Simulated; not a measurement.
# Formation energy and levels of the substitutional impurity Zr_Si in SiO2 (P3_121)

Aim: at which Fermi levels does Zr_Si in SiO2 (P3_121) change its charge? The model is a cell of 72 host atoms with 1 Si taken out and 1 Zr put in.

Calculated with an electronic-structure code; place-levels on r2SCAN runs: charge-transition levels and formation energies with image-charge correction and potential alignment at the atomic sites; PAW set soft_1.

### 1. The starting structure

The cell holds 72 atoms: 23 Si, 48 O and 1 Zr. Its edges and angles: a = 9.842 Å, b = 9.842 Å, c = 10.833 Å, α = 90.0°, β = 90.0°, γ = 120.0°. It derives from SiO2 (space group P3_121). Nearest the centre at fractional (0.266, 0.266, 0.500): Zr10 at 0.00 Å, O9 at 1.61 Å, O14 at 1.61 Å, O16 at 1.62 Å, O4 at 1.62 Å, Si30 at 3.06 Å, Si38 at 3.06 Å, Si12 at 3.06 Å.

Coordinates:

```xyz
72
Lattice="9.8422 0.0000 0.0000 -4.9211 8.5236 0.0000 0.0000 0.0000 10.8331" Properties=species:S:1:pos:R:3 pbc="T T T"
Si    1.3066    2.2631    0.0000
Si   -1.1539    1.9987    3.6110
Si    2.3079    0.0000    1.8055
O     0.3072    1.7610    4.2497
O     0.7818    3.6474    0.6387
O    -1.0891    3.1152    2.4442
O     1.3715    1.1466    1.1668
O     3.2424    0.6144    2.9723
O     2.7678    2.5008    4.7778
Zr    1.3066    2.2631    5.4165
Si   -1.1539    1.9987    9.0276
Si    2.3079    0.0000    7.2220
O     0.3072    1.7610    9.6663
O     0.7818    3.6474    6.0552
O    -1.0891    3.1152    7.8608
O     1.3715    1.1466    6.5833
O     3.2424    0.6144    8.3889
O     2.7678    2.5008   10.1944
Si   -1.1539    6.5249    0.0000
Si   -3.6145    6.2605    3.6110
Si   -0.1527    4.2618    1.8055
O    -2.1533    6.0228    4.2497
O    -1.6787    7.9092    0.6387
O    -3.5496    7.3770    2.4442
O    -1.0891    5.4084    1.1668
O     0.7818    4.8762    2.9723
O     0.3072    6.7626    4.7778
Si   -1.1539    6.5249    5.4165
Si   -3.6145    6.2605    9.0276
Si   -0.1527    4.2618    7.2220
O    -2.1533    6.0228    9.6663
O    -1.6787    7.9092    6.0552
O    -3.5496    7.3770    7.8608
O    -1.0891    5.4084    6.5833
O     0.7818    4.8762    8.3889
O     0.3072    6.7626   10.1944
Si    6.2277    2.2631    0.0000
Si    3.7672    1.9987    3.6110
Si    7.2290    0.0000    1.8055
O     5.2283    1.7610    4.2497
O     5.7029    3.6474    0.6387
O     3.8320    3.1152    2.4442
O     6.2926    1.1466    1.1668
O     8.1635    0.6144    2.9723
O     7.6889    2.5008    4.7778
Si    6.2277    2.2631    5.4165
Si    3.7672    1.9987    9.0276
Si    7.2290    0.0000    7.2220
O     5.2283    1.7610    9.6663
O     5.7029    3.6474    6.0552
O     3.8320    3.1152    7.8608
O     6.2926    1.1466    6.5833
O     8.1635    0.6144    8.3889
O     7.6889    2.5008   10.1944
Si    3.7672    6.5249    0.0000
Si    1.3066    6.2605    3.6110
Si    4.7684    4.2618    1.8055
O     2.7678    6.0228    4.2497
O     3.2424    7.9092    0.6387
O     1.3715    7.3770    2.4442
O     3.8320    5.4084    1.1668
O     5.7029    4.8762    2.9723
O     5.2283    6.7626    4.7778
Si    3.7672    6.5249    5.4165
Si    1.3066    6.2605    9.0276
Si    4.7684    4.2618    7.2220
O     2.7678    6.0228    9.6663
O     3.2424    7.9092    6.0552
O     1.3715    7.3770    7.8608
O     3.8320    5.4084    6.5833
O     5.7029    4.8762    8.3889
O     5.2283    6.7626   10.1944
```

Known beforehand: the electronic dielectric constant, (2.49, 2.49, 2.52), and the static one, (4.64, 4.64, 4.86), computed on the host (DFPT, PBEsol, on the r2SCAN cell), and a cell off the functional's own equilibrium shifts the ionic part.

The cell's shortest repeat is 9.8 Å.

### 2. Charge states

Levels follow from differences of total energies between charge states, each relaxed by itself.

Random displacements of about 0.05 Å break the site symmetry at the start, so that the relaxation can reach a distorted minimum if there is one. Forces are taken at one point at (¼, ¼, ¼). The cell holds 1 electron more than the neutral one, with a uniform background that keeps it neutral on the whole. The electron count is odd, so at least one spin is unpaired; this run locks the moment at 1 μB.

The sampling was tested on the host first: at the k-points planned (1x1x1 shifted 0.25 0.25 0.25) its energy lies 0.000 eV an atom from the dense-mesh value, under the bound of 0.02 eV set for this test; that bounds the host's error, not the defect's.

One of the inputs; charge, spin and start change from state to state.

Contents of qm1_M1.relax/input.yaml:

```yaml
crystal:
  lattice:
    - [4.92110207, 0.0, 0.0]
    - [-2.46055103, 4.2617994, 0.0]
    - [0.0, 0.0, 5.41653476]
  atoms:
    - { symbol: Si, position: [0.53102872, 0.53102872, 0.0] }
    - { symbol: Si, position: [0.0, 0.46897128, 0.66666667] }
    - { symbol: Si, position: [0.46897128, 0.0, 0.33333333] }
    - { symbol: O, position: [0.26903805, 0.413213, 0.78458424] }
    - { symbol: O, position: [0.586787, 0.85582505, 0.11791757] }
    - { symbol: O, position: [0.14417495, 0.73096195, 0.4512509] }
    - { symbol: O, position: [0.413213, 0.26903805, 0.21541576] }
    - { symbol: O, position: [0.73096195, 0.14417495, 0.5487491] }
    - { symbol: O, position: [0.85582505, 0.586787, 0.88208243] }
  supercell: [2, 2, 2]
  defects: [{ substitution: { at: 9, symbol: Zr } }]
total_charge: -1
basis:
  ecutwfc: 500
  xc_grid: 2
hamiltonian:
  xc: r2scan
  pseudopotentials: { kind: paw, paw: { folder: soft_1 } }
kpoints:
  mp_grid: { grid: [1, 1, 1], shift: [0.25, 0.25, 0.25] }
magnetization:
  spin_polarized: true
  initial_magnetization: 1
  spin_locking: { lock_magnetization: hard }
scf:
  occupations: { method: fixed }
  max_iter: 80
output:
  forces: true
  charged_corrections: { epsilon: [2.49, 2.49, 2.52], static_epsilon: [4.64, 4.64, 4.86] }
relax:
  f_tol: 0.02
  max_steps: 80
  random_displacement: { amplitude: 0.05, seed: 8018 }
checkpoint:
  write: "../qm1_M1.relax.run"
  compress: false
  write_wavefunctions: true
  write_every: 100000
```

Started as:

```bash
$ dft run input.yaml --threads 4 --pin off --max-ram 15073MiB --backend cpu --events-out ev --progress --plain --runs-dir out
```

The relaxed structure is kept and the sampling changed to a 2×2×2 shifted mesh.

The run of this state that the levels use, under r2SCAN:

Contents of qm1_M1.point/input.yaml:

```yaml
crystal:
  checkpoint: "../qm1_M1.relax.run"
  host: checkpoint
total_charge: -1
basis:
  ecutwfc: 500
  xc_grid: 2
hamiltonian:
  xc: r2scan
  pseudopotentials: { kind: paw, paw: { folder: soft_1 } }
kpoints:
  mp_grid: { grid: [2, 2, 2], shift: [0.5, 0.5, 0.5] }
magnetization:
  spin_polarized: true
  initial_magnetization: 1
  spin_locking: { lock_magnetization: hard }
scf:
  occupations: { method: fermi_dirac, width: 0.01 }
  max_iter: 80
output:
  forces: true
  eigenvalues: true
  charged_corrections:
    epsilon: [2.49, 2.49, 2.52]
    static_epsilon: [4.64, 4.64, 4.86]
    defect_position: [0.265514, 0.265514, 0.5]
  eigenstates: { localisation: true }
  populations: true
  efg: {}
  band_densities: [{ bands: [v1, v1] }, { bands: [c1, c1] }]
  write_density: true
  write_potential: true
  volumetric_format: npy
  elf: true
checkpoint:
  read: "../qm1_M1.relax.run"
  write: "../qm1_M1.point.run"
  compress: false
  write_wavefunctions: false
  write_every: 100000
```

Relaxations under r2SCAN at one point at (¼, ¼, ¼); times on 4 threads of Arm Neoverse V1, shared host:

```csv
charge,moment (μB),occupations,outcome,steps,largest displacement against the far atoms (Å),time
−1,1,fixed,converged,14,0.69,10 min
0,0,fixed,converged,8,0.46,2.6 min
+1,1,fixed,not converged,3,-,6.3 min
+1,1,fermi-dirac,converged,11,0.46,16 min
```

Single points under r2SCAN at a 2×2×2 shifted mesh; times on 4 threads of Arm Neoverse V1, shared host:

```csv
charge,moment (μB),occupations,outcome,time
−1,1,fermi-dirac,converged,5.1 min
0,0,fermi-dirac,converged,1.8 min
+1,1,fermi-dirac,converged,6.1 min
```

Distances (Å) from Zr10 to the nearest atoms after relaxation with r2SCAN:

```csv
charge,moment (μB),1.,2.,3.,4.,5.,6.
−1,1,O 2.00,O 2.00,O 2.02,O 2.02,Si 3.17,Si 3.17
0,0,O 1.93,O 1.93,O 1.95,O 1.95,Si 3.24,Si 3.24
+1,1,O 1.94,O 1.94,O 1.95,O 1.95,Si 3.25,Si 3.26
```

### 3. place-levels, r2SCAN

A charged cell interacts with its images and the background, and its potential has another zero than the host's. place-levels removes the first by a point-charge model, screened by the static dielectric constant since the ions have relaxed around the charge, and the second by comparing potentials at atoms far from the defect.

The host is a run of the defect-free crystal in the same cutoffs, grids and k-points, so that basis and sampling errors cancel in part in the differences. The host is run in a cell of 9 atoms on a matching mesh. Its band edges are searched through the zone by a band path, so the gap is smaller than, or equal to, that on the mesh. Chemical potentials are energies per atom of Si (diamond) and Zr (hcp), run with the same functional and cutoff.

Contents of levels.point.yaml:

```yaml
host:
  run: host.point.run
states: [qm1_M1.point.run, q0.point.run, qp1_M1.point.run]
geometry_from:
  qm1_M1.point.run: qm1_M1.relax.run
  q0.point.run: q0.relax.run
  qp1_M1.point.run: qp1_M1.relax_smeared.run
  host.point.run: host.relax.run
chemical_potentials:
  Si:
    energy: -639.06578
    dataset: <sha256 of the dataset>
  Zr:
    energy: -4195.051571
    dataset: "<sha256 of the dataset>"
epsilon: [2.49, 2.49, 2.52]
static_epsilon: [4.64, 4.64, 4.86]
vertical:
  - { from: qm1_M1.point.run, to: qm1_M1.point_neutral.run }
  - { from: qp1_M1.point.run, to: qp1_M1.point_neutral.run }
```

Started as:

```bash
$ dft place-levels levels.point.yaml -- --threads 4 --pin off --max-ram 15073MiB
```

Numbers of over 12 decimals in the logs are rounded to 6 here.

The log of the run:

```text
[... repeated set-up lines and file paths are left out, and long positions are rounded to six places ...]
(+1/0) 0.000 eV above the valence edge (-0.254 eV without the band-filling correction), 6.602 eV under the conduction edge
(0/-1) 6.869 eV above the valence edge, in the conduction band
formation energy of charge +1: -0.480 eV with the Fermi level at the valence edge
formation energy of charge 0: -0.480 eV with the Fermi level at the valence edge
formation energy of charge -1: +6.388 eV with the Fermi level at the valence edge
vertical -1 to 0: no energy, since no alignment is typed
  the change from vertical[0].from (qm1_M1.point.run) to vertical[0].to (qm1_M1.point_neutral.run): by its potential at epsilon [2.49, 2.49, 2.52] it stands at 0.243 0.243 0.500, with an rms radius of about 1.5 Å (0.9 0.9 0.7 Å across the planes of the cell's [...]
vertical +1 to 0: no energy, since no alignment is typed
  the change from vertical[1].from (qp1_M1.point.run) to vertical[1].to (qp1_M1.point_neutral.run): by its potential at epsilon [2.49, 2.49, 2.52] it stands at 0.313 0.292 0.397, with an rms radius of about 6.0 Å (2.9 2.6 4.6 Å across the planes of the cell's [...]
  edges by r2scan, gap 6.602 eV; the host is sampled to repeats of 19.68 Å
  the defect's cells are sampled to repeats of 19.68 Å, like sampling
  charge +1: -46280.6250 eV with its correction of +0.496 eV, at epsilon [4.64, 4.64, 4.86], aligned at sites: +0.0483 eV, mean over 31 atomic sites at or beyond 4.92 Å from the defect at [0.2655, 0.2655, 0.5000], with +0.000000 for the charge's moments and [...]
  states[2] (qp1_M1.point.run): levels filled in part (TS 0.011 eV): its energy is of no whole electron's
  charge 0: +0.000 eV for its dipole among its images, +0.000 omitted
  charge -1: -46269.9899 eV with its correction of +0.141 eV, at epsilon [4.64, 4.64, 4.86], aligned at sites: +0.3066 eV, mean over 31 atomic sites at or beyond 4.92 Å from the defect at [0.2655, 0.2655, 0.5000], with +0.000000 for the charge's moments and [...]
  of states[2] (qp1_M1.point.run): it parts from the run at its places by a charge that spreads by about 4.6 Å along one vector (1.9 Å or more is wide), by its potential at epsilon [2.49, 2.49, 2.52], taken for that of held ions (one typed too small widens [...]
  of states[1] (q0.point.run): its displacements don't fall off away from the defect: farther atoms stand 0.091 Å off the host's places. [...]
  of states[0] (qm1_M1.point.run): its alignment with the host at atomic sites is doubtful: the mean over the far sites moves by -0.0647 eV from their farther parts to their nearer, more than 0.05 eV. [...]
  of vertical[0].from (qm1_M1.point.run): stability_check_not_made
  vertical[1].from (qp1_M1.point.run): levels filled in part (TS 0.011 eV): its energy is of no whole electron's
  of vertical[1].from (qp1_M1.point.run): its displacements don't fall off away from the defect: farther atoms stand 0.095 Å off the host's places. [...]
  of vertical[1].to (qp1_M1.point_neutral.run): its displacements don't fall off away from the defect: farther atoms stand 0.095 Å off the host's places. [...]
```

It took 0.32 s on 4 threads of Arm Neoverse V1, shared host.

Levels between the charges placed, in eV above the valence top:

```csv
,gap (eV),(+1/0),(0/−1)
r2SCAN,6.60,0.00,6.87
```

Corrections by state:

```csv
charge,moment (μB),image terms and alignment (eV),band filling (eV),ε used,"over the lowest of its charge, as the program ranks them, band filling apart (eV)"
+1,1.0,0.496,-0.254,"principal values (4.64, 4.64, 4.86)",0.000
0,0.0,0.000,-,-,0.000
−1,1.0,0.141,-,"principal values (4.64, 4.64, 4.86)",0.000
```

The charged structures listed were also run neutral, and place-levels reads from each pair, by the potential or the spins, how wide the charge is by which they differ; that can be the carrier of either run.

```csv
charge,rms radius (Å),spread where it is widest against the cell (Å),wide from (Å),reading
+1,6.0,4.56,1.88,wide
−1,1.5,0.89,1.48,narrow
```

The neutral runs of these pairs need not share the spin of the lowest neutral state, and very wide values only mean spread over the cell.

From the program's caveats on the states, each cut to its opening words:

- charge +1 (1 μB): it parts from the run at its places by a charge that spreads by about 4.6 Å along one vector (1.9 Å or more is wide), by its potential at epsilon [2.49, 2.49, [...]
- charge +1 (1 μB): a band-filling correction moves a carrier to the host's band edge, which changes its energy by -0.254 eV
- charge +1 (1 μB): its alignment with the host at atomic sites is doubtful: the mean over the far sites moves by +0.0718 eV from their farther parts to their nearer, more than [...]
- charge +1 (1 μB): its displacements don't fall off away from the defect: farther atoms stand 0.095 Å off the host's places
- charge +1 (1 μB), −1 (1 μB): flagged: stability check not made
- charge 0: its displacements don't fall off away from the defect: farther atoms stand 0.091 Å off the host's places
- charge −1 (1 μB): its alignment with the host at atomic sites is doubtful: the mean over the far sites moves by -0.0647 eV from their farther parts to their nearer, more than [...]

The host's formation energy from the elements is -3.018 eV per atom; it sets how far the chemical potentials can move.

Formation energies (eV), O-rich (Δμ(O) = 0.00 eV, Δμ(Si) = -9.06 eV, Δμ(Zr) = 0.00 eV):

```csv
charge,Fermi level at the valence top,at the conduction bottom
+1,-9.54,-2.93
0,-9.54,-9.54
−1,-2.67,-9.27
```

Formation energies (eV), Si-rich (Δμ(Si) = 0.00 eV, Δμ(O) = -4.53 eV, Δμ(Zr) = 0.00 eV):

```csv
charge,Fermi level at the valence top,at the conduction bottom
+1,-0.48,6.12
0,-0.48,-0.48
−1,6.39,-0.21
```

### 4. What came out

| Item | Value |
| --- | --- |
| gap of the host | 6.60 eV (r2SCAN) |
| level (plus 1/0) | 0.00 eV above the valence top (-0.25 eV above the valence top without the band-filling term) |
| level (0/minus 1) | 6.87 eV above the valence top, past the conduction bottom |
| lowest of the charges placed, just above the valence top (0.02 eV) | 0 |
| lowest of the charges placed, just below the conduction bottom (0.02 eV) | 0 |
| lowest formation energy at mid-gap of the charges run, O-rich | -9.54 eV |
| lowest formation energy at mid-gap of the charges run, Si-rich | -0.48 eV |

Of the charges placed (−1, 0 and +1), 0 is the lowest from 0.02 eV above the valence top to 0.02 eV below the conduction bottom, a gap of 6.60 eV. States placed: +1 at 1 μB; 0 at 0 μB; −1 at 1 μB. Other spin states or structures, where not listed, weren't placed. The program finds carriers beyond a band edge of the host and adds a band-filling term at charge +1 (-0.25 eV); steps to such a charge show no bound level, and a defect level inside a band would be read the same way. Zr is taken at its element; compounds, which aren't counted here, bound the chemical potentials and would shift these formation energies. The lowest formation energy (O-rich and Si-rich) is negative across the gap, so the defect would form by itself: these chemical potentials lie beyond what competing compounds allow, or the host is unstable against it. The program doubts the alignment of potentials for at least one state, a sign that the cell is small. What this leaves open: r2SCAN makes the gap too small and tends to spread out bound carriers; where a gas molecule sets a chemical potential or the host's formation energy, its binding is uncorrected.

[Logs are printed without paths, hosts, clocks, repeated set-up lines and the standing remarks that a program may print on its own settings, such as how far it seeks lower states.]

[Hosts, paths, dates, database ids (printed as entryN), source tags and the programs' standing remarks are cut or masked in the printed files.]

[Where a table of states has a column of steps, it counts the stored structures, which are thinned; the runs took as many ionic steps or more.]

[A defect's name tells the site on which it was built; relaxed atoms can leave that site.]

[For some hosts the program warned that the k-mesh of the response run may be too coarse for force constants and the static dielectric constant; such warnings are not shown here.]
